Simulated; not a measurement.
# Charge state 0 of Cl_O in Al2O3 (R-3c)

Wanted: the geometry of Cl_O at charge 0 in Al2O3 (R-3c), and the states that it brings. We take a cell of 80 host atoms with 1 O taken out and 1 Cl put in.

Program: an electronic-structure code. Level of theory: plane-wave PAW DFT, PBEsol; relaxation and single points of a defect supercell. Results are calculated unless marked as measured.

### Step 1. Starting point

The cell holds 80 atoms: 32 Al, 47 O and 1 Cl. Cell: a = 10.278 Å, b = 10.278 Å, c = 10.278 Å, α = 55.3°, β = 55.3°, γ = 55.3°. It derives from Al2O3 (space group R-3c). Nearest the centre at fractional (0.625, 0.278, 0.472): Cl49 at 0.00 Å, Al2 at 1.86 Å, Al41 at 1.86 Å, Al53 at 1.97 Å, Al54 at 1.97 Å, O16 at 2.53 Å, O80 at 2.53 Å, O58 at 2.62 Å.

Known beforehand: the electronic dielectric constant, (3.29, 3.29, 3.26), and the static one, (9.66, 9.66, 11.75), from a response run on this crystal (DFPT, PBEsol) at that run's own cell.

The cell's shortest repeat is 9.5 Å.

The total moment is held at 1 μB.

### Step 2. Geometry, PBEsol

Each atom starts 0.05 Å or so off its site in a random direction: a symmetric start keeps its symmetry, and would miss off-centre moves and Jahn–Teller distortions. Forces are taken at one point at (¼, ¼, ¼). The electron count is odd, so at least one spin is unpaired; this run locks the moment at 1 μB.

q0_M1.relax/input.yaml reads:

```yaml
crystal:
  lattice:
    - [4.77330533, 2.75586912, 8.67524507]
    - [-4.77330533, 2.75586912, 8.67524507]
    - [0.0, -5.51173823, 8.67524507]
  atoms:
    - { symbol: Al, position: [0.3239766, 0.3239766, 0.3239766] }
    - { symbol: Al, position: [0.4260234, 0.4260234, 0.4260234] }
    - { symbol: Al, position: [0.0739766, 0.0739766, 0.0739766] }
    - { symbol: Al, position: [0.1760234, 0.1760234, 0.1760234] }
    - { symbol: O, position: [0.22208415, 0.02791585, 0.375] }
    - { symbol: O, position: [0.47208415, 0.125, 0.27791585] }
    - { symbol: O, position: [0.02791585, 0.375, 0.22208415] }
    - { symbol: O, position: [0.375, 0.22208415, 0.02791585] }
    - { symbol: O, position: [0.125, 0.27791585, 0.47208415] }
    - { symbol: O, position: [0.27791585, 0.47208415, 0.125] }
    - { symbol: Al, position: [0.3239766, 0.3239766, 0.8239766] }
    - { symbol: Al, position: [0.4260234, 0.4260234, 0.9260234] }
    - { symbol: Al, position: [0.0739766, 0.0739766, 0.5739766] }
    - { symbol: Al, position: [0.1760234, 0.1760234, 0.6760234] }
    - { symbol: O, position: [0.22208415, 0.02791585, 0.875] }
    - { symbol: O, position: [0.47208415, 0.125, 0.77791585] }
    - { symbol: O, position: [0.02791585, 0.375, 0.72208415] }
    - { symbol: O, position: [0.375, 0.22208415, 0.52791585] }
    - { symbol: O, position: [0.125, 0.27791585, 0.97208415] }
    - { symbol: O, position: [0.27791585, 0.47208415, 0.625] }
    - { symbol: Al, position: [0.3239766, 0.8239766, 0.3239766] }
    - { symbol: Al, position: [0.4260234, 0.9260234, 0.4260234] }
    - { symbol: Al, position: [0.0739766, 0.5739766, 0.0739766] }
    - { symbol: Al, position: [0.1760234, 0.6760234, 0.1760234] }
    - { symbol: O, position: [0.22208415, 0.52791585, 0.375] }
    - { symbol: O, position: [0.47208415, 0.625, 0.27791585] }
    - { symbol: O, position: [0.02791585, 0.875, 0.22208415] }
    - { symbol: O, position: [0.375, 0.72208415, 0.02791585] }
    - { symbol: O, position: [0.125, 0.77791585, 0.47208415] }
    - { symbol: O, position: [0.27791585, 0.97208415, 0.125] }
    - { symbol: Al, position: [0.3239766, 0.8239766, 0.8239766] }
    - { symbol: Al, position: [0.4260234, 0.9260234, 0.9260234] }
    - { symbol: Al, position: [0.0739766, 0.5739766, 0.5739766] }
    - { symbol: Al, position: [0.1760234, 0.6760234, 0.6760234] }
    - { symbol: O, position: [0.22208415, 0.52791585, 0.875] }
    - { symbol: O, position: [0.47208415, 0.625, 0.77791585] }
    - { symbol: O, position: [0.02791585, 0.875, 0.72208415] }
    - { symbol: O, position: [0.375, 0.72208415, 0.52791585] }
    - { symbol: O, position: [0.125, 0.77791585, 0.97208415] }
    - { symbol: O, position: [0.27791585, 0.97208415, 0.625] }
    - { symbol: Al, position: [0.8239766, 0.3239766, 0.3239766] }
    - { symbol: Al, position: [0.9260234, 0.4260234, 0.4260234] }
    - { symbol: Al, position: [0.5739766, 0.0739766, 0.0739766] }
    - { symbol: Al, position: [0.6760234, 0.1760234, 0.1760234] }
    - { symbol: O, position: [0.72208415, 0.02791585, 0.375] }
    - { symbol: O, position: [0.97208415, 0.125, 0.27791585] }
    - { symbol: O, position: [0.52791585, 0.375, 0.22208415] }
    - { symbol: O, position: [0.875, 0.22208415, 0.02791585] }
    - { symbol: Cl, position: [0.625, 0.27791585, 0.47208415] }
    - { symbol: O, position: [0.77791585, 0.47208415, 0.125] }
    - { symbol: Al, position: [0.8239766, 0.3239766, 0.8239766] }
    - { symbol: Al, position: [0.9260234, 0.4260234, 0.9260234] }
    - { symbol: Al, position: [0.5739766, 0.0739766, 0.5739766] }
    - { symbol: Al, position: [0.6760234, 0.1760234, 0.6760234] }
    - { symbol: O, position: [0.72208415, 0.02791585, 0.875] }
    - { symbol: O, position: [0.97208415, 0.125, 0.77791585] }
    - { symbol: O, position: [0.52791585, 0.375, 0.72208415] }
    - { symbol: O, position: [0.875, 0.22208415, 0.52791585] }
    - { symbol: O, position: [0.625, 0.27791585, 0.97208415] }
    - { symbol: O, position: [0.77791585, 0.47208415, 0.625] }
    - { symbol: Al, position: [0.8239766, 0.8239766, 0.3239766] }
    - { symbol: Al, position: [0.9260234, 0.9260234, 0.4260234] }
    - { symbol: Al, position: [0.5739766, 0.5739766, 0.0739766] }
    - { symbol: Al, position: [0.6760234, 0.6760234, 0.1760234] }
    - { symbol: O, position: [0.72208415, 0.52791585, 0.375] }
    - { symbol: O, position: [0.97208415, 0.625, 0.27791585] }
    - { symbol: O, position: [0.52791585, 0.875, 0.22208415] }
    - { symbol: O, position: [0.875, 0.72208415, 0.02791585] }
    - { symbol: O, position: [0.625, 0.77791585, 0.47208415] }
    - { symbol: O, position: [0.77791585, 0.97208415, 0.125] }
    - { symbol: Al, position: [0.8239766, 0.8239766, 0.8239766] }
    - { symbol: Al, position: [0.9260234, 0.9260234, 0.9260234] }
    - { symbol: Al, position: [0.5739766, 0.5739766, 0.5739766] }
    - { symbol: Al, position: [0.6760234, 0.6760234, 0.6760234] }
    - { symbol: O, position: [0.72208415, 0.52791585, 0.875] }
    - { symbol: O, position: [0.97208415, 0.625, 0.77791585] }
    - { symbol: O, position: [0.52791585, 0.875, 0.72208415] }
    - { symbol: O, position: [0.875, 0.72208415, 0.52791585] }
    - { symbol: O, position: [0.625, 0.77791585, 0.97208415] }
    - { symbol: O, position: [0.77791585, 0.97208415, 0.625] }
  host:
    repeats: [2, 2, 2]
    atoms:
      - { symbol: Al, position: [0.6479532, 0.6479532, 0.6479532] }
      - { symbol: Al, position: [0.8520468, 0.8520468, 0.8520468] }
      # ... 8 more atoms of the perfect host
basis:
  ecutwfc: 420
  xc_grid: 2
hamiltonian:
  xc: pbesol
  pseudopotentials: { kind: paw, paw: { folder: soft_1 }, xc_functional: pbe }
kpoints:
  mp_grid: { grid: [1, 1, 1], shift: [0.25, 0.25, 0.25] }
magnetization:
  spin_polarized: true
  initial_magnetization: 1
  spin_locking: { lock_magnetization: hard }
scf:
  occupations: { method: fixed }
  max_iter: 80
output:
  forces: true
  charged_corrections:
    epsilon: [3.29, 3.29, 3.26]
    static_epsilon: [9.66, 9.66, 11.75]
    defect_position: [0.625, 0.277916, 0.472084]
relax:
  f_tol: 0.02
  max_steps: 80
  random_displacement: { amplitude: 0.05, seed: 1315 }
checkpoint:
  write: "../q0_M1.relax.run"
  compress: false
  write_wavefunctions: true
  write_every: 100000
```

Launch:

```sh
$ dft run input.yaml --threads 4 --pin off --max-ram 7536MiB --backend cpu --events-out ev --progress --plain --runs-dir out
```

Numbers of over 12 decimals in the logs are rounded to 6 here.

The program printed:

```text
[... repeated set-up lines and file paths are left out, and long positions are rounded to six places ...]
Engine: dft, aarch64-unknown-linux-gnu
Pseudopotentials: kind: paw
Pseudopotential: Al, paw, valence charge 3, recommended cutoff 420 eV (normal), soft_1/Al.paw
Pseudopotential: O, paw, valence charge 6, recommended cutoff 420 eV (normal), soft_1/O.paw
Pseudopotential: Cl, paw, valence charge 7, recommended cutoff 420 eV (normal), soft_1/Cl.paw
Functional definition: PBEsol
  exchange = pbesol_x
  correlation = pbesol_c
Crystal: 80 atoms, lattice volume = 684.717 Å³
Basis set: ecut = 420 eV, 13355 PW (Γ), exchange–correlation on 144×144×144 points (8 copies of the dense FFT grid, shifted against one another)
Bands: 273, of which v1, the nominal top of the filled ones, is band 193 counted from 1 (192 counted from 0)
Symmetry: 1 space group operations
k-points: 1
Non-local potential: Al, projectors of the file, l = 0: 2, l = 1: 2, l = 2: 1
Non-local potential: O, projectors of the file, l = 0: 2, l = 1: 2, l = 2: 1
Non-local potential: Cl, projectors of the file, l = 0: 2, l = 1: 2, l = 2: 1
PAW form: soft (Blöchl's): semilocal exchange-correlation on the pseudo side does not see the compensation charge
PAW frozen core: Al, regenerated for the run's functional, and the local potential with it (the file was generated under x = pbe(κ = 0.804, μ = 0.219515), c = pbe(β = 0.066725))
PAW frozen core: O, regenerated for the run's functional, and the local potential with it (the file was generated under x = pbe(κ = 0.804, μ = 0.219515), c = pbe(β = 0.066725))
PAW frozen core: Cl, regenerated for the run's functional, and the local potential with it (the file was generated under x = pbe(κ = 0.804, μ = 0.219515), c = pbe(β = 0.066725))
PAW one-centre angular grid: Al, 110 points (default); XC on 64 Gauss nodes
PAW one-centre angular grid: O, 110 points (default); XC on 64 Gauss nodes
PAW one-centre angular grid: Cl, 110 points (default); XC on 64 Gauss nodes
Initial density: superposition of atomic densities (chi_scale 0.1, normalization cell, long waves kept (reshape's long-wave potential 0.08 eV rms))
Starting moments: Σ|m| = 1 μB on 80 of 80 sites
Initial wavefunctions: pseudopotential atomic-orbital guess
Functional: x = pbesol(κ = 0.804, μ = 0.123457), c = pbesol(β = 0.046)
SCF iter   1: F=—  HF=-44344.480115 eV  |F-HF|=—  |Δ(HF+E_count)|=         —  Δρ=5.95e-2 (↑5.89e-2 ↓5.95e-2)  dr2=9.28e1  dr2_m=2.34e-3  M=1.000 μB ∫|m|=1.000 μB  β_m=0.30  ethr=3.10e-3  ⟨swp⟩=6.0  Hψ=1700  notcnv=0  defer=154
preconditioner: auto → Resta (q_TF=auto, 2.479 Å⁻¹)  ε∞=3.3  [insulator: Δε(μ)=1.315 eV  Ē_g=18.263 eV  n_scr=174 (ndim 8)  ℏωp=27.8 eV  f_vac=0.000  ε∞_Penn≈3.3]
spin=Collinear: Resta preconditioning applied to the charge; magnetization (m = ρ↑ − ρ↓) channel mixes plain (no charge-response kernel on spin).
SCF iter   2: F=—  HF=-44324.399389 eV  |F-HF|=—  |Δ(HF+E_count)|=    2.01e1  Δρ=2.89e-2 (↑2.83e-2 ↓2.89e-2)  dr2=2.30e1  dr2_m=1.31e-3  M=1.000 μB ∫|m|=1.002 μB  β_m=0.43  ethr=3.10e-3  ⟨swp⟩=3.0  Hψ=927  notcnv=0  defer=153
SCF iter   3: F=—  HF=-44318.133022 eV  |F-HF|=—  |Δ(HF+E_count)|=    6.27e0  Δρ=1.24e-2 (↑1.22e-2 ↓1.24e-2)  dr2=2.08e0  dr2_m=1.11e-3  M=1.000 μB ∫|m|=1.011 μB  β_m=0.69  ethr=3.10e-3  ⟨swp⟩=3.0  Hψ=862  notcnv=0  defer=152
SCF iter   4: F=—  HF=-44317.699048 eV  |F-HF|=—  |Δ(HF+E_count)|=   4.34e-1  Δρ=1.22e-3 (↑1.22e-3 ↓1.13e-3)  dr2=2.07e-2  dr2_m=7.94e-5  M=1.000 μB ∫|m|=1.024 μB  β_m=0.72  ethr=5.40e-4  ⟨swp⟩=2.5  Hψ=759  notcnv=0  defer=157
SCF iter   5: F=—  HF=-44317.704389 eV  |F-HF|=—  |Δ(HF+E_count)|=   5.34e-3  Δρ=4.86e-4 (↑4.86e-4 ↓4.21e-4)  dr2=4.38e-3  dr2_m=1.03e-4  M=1.000 μB ∫|m|=1.023 μB  β_m=0.75  ethr=5.37e-6  ⟨swp⟩=2.0  Hψ=784  notcnv=0  defer=157
SCF iter   6: F=—  HF=-44317.705621 eV  |F-HF|=—  |Δ(HF+E_count)|=   1.23e-3  Δρ=2.08e-4 (↑2.08e-4 ↓1.70e-4)  dr2=8.86e-4  dr2_m=1.88e-5  M=1.000 μB ∫|m|=1.023 μB  β_m=0.75  ethr=1.14e-6  ⟨swp⟩=2.0  Hψ=787  notcnv=0  defer=157
SCF iter   7: F=—  HF=-44317.705674 eV  |F-HF|=—  |Δ(HF+E_count)|=   5.26e-5  Δρ=7.12e-5 (↑7.12e-5 ↓6.42e-5)  dr2=1.08e-4  dr2_m=1.21e-6  M=1.000 μB ∫|m|=1.023 μB  β_m=0.76  ethr=2.30e-7  ⟨swp⟩=2.0  Hψ=662  notcnv=0  defer=157
SCF iter   8: F=—  HF=-44317.705692 eV  |F-HF|=—  |Δ(HF+E_count)|=   1.84e-5  Δρ=2.98e-5 (↑2.98e-5 ↓2.11e-5)  dr2=2.33e-5  dr2_m=7.21e-7  M=1.000 μB ∫|m|=1.023 μB  β_m=0.72  ethr=2.80e-8  ⟨swp⟩=2.0  Hψ=777  notcnv=0  defer=157
SCF iter   9: F=-44317.705693 eV  HF=-44317.705693 eV  |F-HF|=9.59e-8  |Δ(HF+E_count)|=   5.13e-7  Δρ=5.29e-6 (↑5.29e-6 ↓5.20e-6)  dr2=7.97e-7  dr2_m=1.02e-8  M=1.000 μB ∫|m|=1.023 μB  ethr=2.60e-9  ⟨swp⟩=3.5  Hψ=1325  notcnv=0
SCF 1 converged in 9 iterations: F = -44317.705693 eV  dr2 = 7.97e-7
  greatest PAW one-centre occupation: 0.926 electrons in one spin orbital (limit 2), on the Cl atom at site 48 (counted from 0), in its partial waves of l = 0
relax step   1: F+E_penalty+E_count = -44317.70569309 eV  Δ(F+E_penalty+E_count) = +0.000e0 eV  max|allowed force component| = 1.005e1 eV/Å  Δτ_max = 0.0000 Å  (9 SCF iters, dr2 threshold 1.00e-5 eV, accepted)
[... the SCF cycles and remarks between the steps are left out from here to the last step ...]
relax step   2: F+E_penalty+E_count = -44322.55729694 eV  Δ(F+E_penalty+E_count) = -4.852e0 eV  max|allowed force component| = 3.425e0 eV/Å  Δτ_max = 0.1964 Å  (5 SCF iters, dr2 threshold 1.00e-4 eV, accepted)
relax step   3: F+E_penalty+E_count = -44324.15037518 eV  Δ(F+E_penalty+E_count) = -1.593e0 eV  max|allowed force component| = 2.317e-1 eV/Å  Δτ_max = 0.1655 Å  (5 SCF iters, dr2 threshold 1.00e-4 eV, accepted)
relax step   4: F+E_penalty+E_count = -44324.16277438 eV  Δ(F+E_penalty+E_count) = -1.240e-2 eV  max|allowed force component| = 7.188e-2 eV/Å  Δτ_max = 0.0234 Å  (5 SCF iters, dr2 threshold 3.35e-6 eV, accepted)
SCF iter   1: F=—  HF=-44324.164913 eV  |F-HF|=—  |Δ(HF+E_count)|=         —  Δρ=1.52e-4 (↑1.38e-4 ↓1.52e-4)  dr2=1.20e-3  dr2_m=1.14e-6  M=1.000 μB ∫|m|=1.020 μB  β_m=0.30  ethr=1.61e-6  ⟨swp⟩=5.0  Hψ=1065  notcnv=0  defer=157
SCF iter   2: F=—  HF=-44324.164698 eV  |F-HF|=—  |Δ(HF+E_count)|=   2.15e-4  Δρ=1.04e-4 (↑9.39e-5 ↓1.04e-4)  dr2=5.43e-4  dr2_m=8.89e-7  M=1.000 μB ∫|m|=1.020 μB  β_m=0.60  ethr=3.13e-7  ⟨swp⟩=1.0  Hψ=562  notcnv=0  defer=156
SCF iter   3: F=—  HF=-44324.164522 eV  |F-HF|=—  |Δ(HF+E_count)|=   1.76e-4  Δρ=1.78e-5 (↑1.78e-5 ↓1.76e-5)  dr2=8.58e-6  dr2_m=9.19e-8  M=1.000 μB ∫|m|=1.020 μB  β_m=0.64  ethr=1.41e-7  ⟨swp⟩=2.0  Hψ=685  notcnv=0  defer=151
SCF iter   4: F=—  HF=-44324.164986 eV  |F-HF|=—  |Δ(HF+E_count)|=   4.63e-4  Δρ=8.14e-6 (↑8.14e-6 ↓7.92e-6)  dr2=1.35e-6  dr2_m=1.45e-8  M=1.000 μB ∫|m|=1.020 μB  β_m=0.71  ethr=2.23e-9  ⟨swp⟩=2.5  Hψ=726  notcnv=0  defer=150
iter 5 did not close the SCF: its close was put off for a magnetic moment that had not settled (scf_convergence_deferred on its scf_iter line)
SCF iter   5: F=-44324.164985 eV  HF=-44324.164985 eV  |F-HF|=2.74e-8  |Δ(HF+E_count)|=   3.21e-7  Δρ=2.08e-6 (↑2.08e-6 ↓1.82e-6)  dr2=6.08e-8  dr2_m=6.51e-10  M=1.000 μB ∫|m|=1.020 μB  β_m=0.72  ethr=2.60e-11  ⟨swp⟩=2.0  Hψ=1678  notcnv=0
SCF iter   6: F=-44324.164985 eV  HF=-44324.164985 eV  |F-HF|=1.98e-9  |Δ(HF+E_count)|=   6.63e-9  Δρ=7.09e-7 (↑6.77e-7 ↓7.09e-7)  dr2=8.38e-9  dr2_m=1.18e-10  M=1.000 μB ∫|m|=1.020 μB  ethr=1.58e-11  ⟨swp⟩=1.5  Hψ=1253  notcnv=0
SCF 5 converged in 6 iterations: F = -44324.164985 eV  dr2 = 8.38e-9
relax step   5: F+E_penalty+E_count = -44324.16498525 eV  Δ(F+E_penalty+E_count) = -2.211e-3 eV  max|allowed force component| = 8.271e-3 eV/Å  Δτ_max = 0.0047 Å  (6 SCF iters, accepted)
NSCF: frozen V_eff on 1 k-points
the band table was solved once a step of the walk had ended and its energy, with any forces and stress, was formed, with the checks that follow a solve (2819 applications of the Hamiltonian). They found nothing against the state; [...]
SCF converged after 6 iterations
Stability checked in part: among states of this total moment the steps that led to this state did not find it unstable. No probe was made; neither looks for a lower state of another moment (fixed_total_moment; see scf.lower_state_search)
Magnetization: 1.0000 μB (193.0000 up, 192.0000 down)
Absolute magnetization: 1.0203 μB (∫|ρ↑−ρ↓|, with the PAW one-centre terms)
Spin contamination: 0.0001 ħ² per cell (⟨S²⟩ above its minimum at these occupations)
Per-site moments (μB) at R_I (Å): [(0.00453487, 0.757335), (0.00302523, 0.733068), (0.00393738, 0.765409), [... 77 left out ...]
Free energy (F): -44324.164985 eV
Harris-Foulkes:  -44324.164985 eV  (|F-HF|=1.98e-9)
Internal energy: -44324.164985 eV  (E = F + TS)
E sigma→0 (E₀):  -44324.164985 eV
Fermi energy:    14.017788 (↑ 14.017788, ↓ 7.705059) eV
--- Per-component energies (eV) ---
  E_band       = 522.890288
  E_kinetic    = 9104.195355
  E_local      = -15461.013156  (includes V_loc(G=0)·N_el)
  E_nonlocal   = 2811.489449
  E_hartree    = 5854.492065
  E_xc         = -4726.117504
  E_vxc        = -5453.097730  (∫ρ·V_xc dr)
  E_paw        = -22665.514130  (= ΣΔE_a)
  E_vpaw       = -2187.707339  (= ΣTr[D̂ρ^β])
  E_aug_tail   = 0.037258  (compensation charges beyond the density's cutoff)
  E_ewald      = -19244.083736
  E_core_change = 2.349414  (= ΣΔE_core)
  E_smearing   = -0.000000  (= −TS)
  E_closure    = -0.000000  (closes the sum)
  Σ components = -44324.164985   (vs F -44324.164985, Δ=0.00e0)
--- Forces (eV/Å), atoms counted from 1 ---
  atom   1  Al     0.00070481    -0.00054320     0.00051393
  atom   2  Al     0.00430608     0.00122134     0.00066617
  [... 13 atoms left out ...]
  atom  16  O     -0.00107518    -0.00207936    -0.00008818
  [... 1 atom left out ...]
  atom  18  O     -0.00102050    -0.00010744     0.00177616
  [... 22 atoms left out ...]
  atom  41  Al    -0.00283957    -0.00192001    -0.00058814
  [... 3 atoms left out ...]
  atom  45  O     -0.00000245     0.00272035     0.00085904
  [... 3 atoms left out ...]
  atom  49  Cl    -0.00447517     0.00827125    -0.00010089
  [... 3 atoms left out ...]
  atom  53  Al    -0.00067124    -0.00077488     0.00101143
  atom  54  Al     0.00128755    -0.00106153    -0.00064985
  [... 3 atoms left out ...]
  atom  58  O     -0.00026550     0.00061071    -0.00056872
  [... 21 atoms left out ...]
  atom  80  O      0.00205936    -0.00026752     0.00038953
  max |Σ_I F_I| component: 5.16e-6 eV/Å
--- Band table (eV) ---
  k-point 0 ↑: bands = ["-11.4215", "-10.9025", "-10.5215", "-10.4432", [... 265 left out ...] "20.6313", "20.6660", "20.6786", "20.7298"]
  k-point 0 ↓: bands = ["-11.4051", "-10.8864", "-10.5058", "-10.4280", [... 265 left out ...] "20.6697", "20.7059", "20.7191", "20.7720"]
--- Relaxed structure (5 steps of the walk, 5 accepted, 0 SCFs on fresh bases) ---
  F+E_penalty+E_count = -44324.16498525 eV   max|allowed force component| = 8.271e-3 eV/Å
  atoms:
    - { symbol: Al, position: [0.321662, 0.321079, 0.320926] }
    - { symbol: Al, position: [0.389585, 0.453145, 0.416653] }
    [... 13 atoms left out ...]
    - { symbol: O, position: [0.473926, 0.123060, 0.776573] }
    [... 1 atom left out ...]
    - { symbol: O, position: [0.370865, 0.224819, 0.527031] }
    [... 22 atoms left out ...]
    - { symbol: Al, position: [0.860851, 0.333718, 0.297243] }
    [... 3 atoms left out ...]
    - { symbol: O, position: [0.718329, 0.029315, 0.378152] }
    [... 3 atoms left out ...]
    - { symbol: Cl, position: [0.625218, 0.294325, 0.456049] }
    [... 3 atoms left out ...]
    - { symbol: Al, position: [0.564424, 0.059447, 0.583823] }
    - { symbol: Al, position: [0.686018, 0.166552, 0.690918] }
    [... 3 atoms left out ...]
    - { symbol: O, position: [0.879582, 0.223333, 0.525551] }
    [... 21 atoms left out ...]
    - { symbol: O, position: [0.776511, 0.973794, 0.627315] }
```

Run time: 86 s. Hardware: 4 threads of Arm Neoverse V1, shared host; peak memory 2.3 GiB.

Relaxation path:

```
step  energy less that of the first step (eV)  largest force component (eV/Å)
   1                                   0.0000                         10.0455
   2                                  -4.8516                          3.4245
   3                                  -6.4447                          0.2317
   4                                  -6.4571                          0.0719
   5                                  -6.4593                          0.0083
```

The atoms that moved most (Å, from the sites as typed, ahead of the random displacement, the mean shift of all atoms taken out):

```
atom      dx      dy      dz  length
 Al2  -0.302   0.023  -0.167   0.346
Al41   0.131   0.273   0.167   0.346
Al53   0.025  -0.124  -0.129   0.180
Al54   0.094  -0.084   0.129   0.180
Cl49  -0.076   0.131   0.000   0.151
  O7   0.099   0.074   0.079   0.147
 O25  -0.114  -0.049  -0.079   0.147
 Al4   0.091   0.044   0.014   0.102
```

The largest force component ends at 0.0083 eV/Å, within the tolerance of 0.02 eV/Å. The energy fell by 6.46 eV, counted from the randomly displaced start.

Neighbours of Cl49 at the end:

```
atom  distance (Å)
Al41         2.136
 Al2         2.136
Al54         2.263
Al53         2.263
 O16         2.657
 O80         2.657
 O18         2.691
 O58         2.691
 O47         2.691
 O65         2.691
```

(Continued in part 2 of 2.)

[Logs are printed without paths, hosts, clocks, repeated set-up lines and the standing remarks that a program may print on its own settings, such as how far it seeks lower states.]

[Hosts, paths, dates, database ids (printed as entryN), source tags and the programs' standing remarks are cut or masked in the printed files.]

[A defect's name tells the site on which it was built; relaxed atoms can leave that site.]

[For some hosts the program warned that the k-mesh of the response run may be too coarse for force constants and the static dielectric constant; such warnings are not shown here.]
